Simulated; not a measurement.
An input for the program (GeS (Pnma)):

```yaml
crystal:
  lattice:
    - [10.481, 0.0, 0.0]
    - [0.0, 3.646, 0.0]
    - [0.0, 0.0, 4.299]
  atoms:
    - { symbol: Ge, position: [0.1221, 0.25, 0.1277] }
    - { symbol: Ge, position: [0.3779, 0.75, 0.6277] }
    - { symbol: Ge, position: [0.6221, 0.25, 0.3723] }
    - { symbol: Ge, position: [0.8779, 0.75, 0.8723] }
    - { symbol: S, position: [0.8495, 0.25, 0.5023] }
    - { symbol: S, position: [0.6505, 0.75, 0.0023] }
    - { symbol: S, position: [0.3495, 0.25, 0.9977] }
    - { symbol: S, position: [0.1505, 0.75, 0.4977] }
kpoints:
  mp_grid: { grid: [2, 4, 2] }
  band_path:
    path:
      - [0.0, 0.0, 0.0]
      - [0.5, 0.0, 0.0]
      - [0.5, 0.5, 0.0]
      - [0.0, 0.5, 0.0]
      - [0.0, 0.0, 0.5]
      - [0.5, 0.0, 0.5]
      - [0.5, 0.5, 0.5]
      - [0.0, 0.5, 0.5]
      - [0.0, 0.0, 0.3]
    npoints: 1
hamiltonian:
  xc: hse06
scf:
  occupations: { method: fixed }
  n_extra_bands: 6
output:
  eigenvalues: true
```

```sh
dft run input.yaml --threads 3 --pin off --max-ram 92160MiB --backend cuda --events-out ev --progress --plain --runs-dir out --devices 1 --max-vram 13GiB
```

**Question.** How long will it take on 1 × NVIDIA H100 80GB HBM3 (shared by 6 runs) with 3 threads of AMD EPYC 7R13 (Zen 3), shared host, and how much memory?

It took 24 s; on shared hardware allow 12 s to 48 s. Peak host memory was 1.3 GiB. The sizes that set the cost: 3225 plane waves a state, 12 irreducible k points and 15 SCF cycles.

Exact exchange couples every pair of k points and filled bands, so it costs far more than a semilocal run.

[Paths, hosts, dates, memory and timing lines, banners, echoed tables and standing remarks are left out of the program output.]

[Logs are printed without paths, hosts, clocks, repeated set-up lines and the standing remarks that a program may print on its own settings, such as how far it seeks lower states.]

[Runs of the session that timed out or met a known fault of the program may be left out.]

[Cells called generated may have been cut or substituted from an entry of the Crystallography Open Database or the Materials Project.]

[Hosts, paths, dates, database ids (printed as entryN), source tags and the programs' standing remarks are cut or masked in the printed files.]
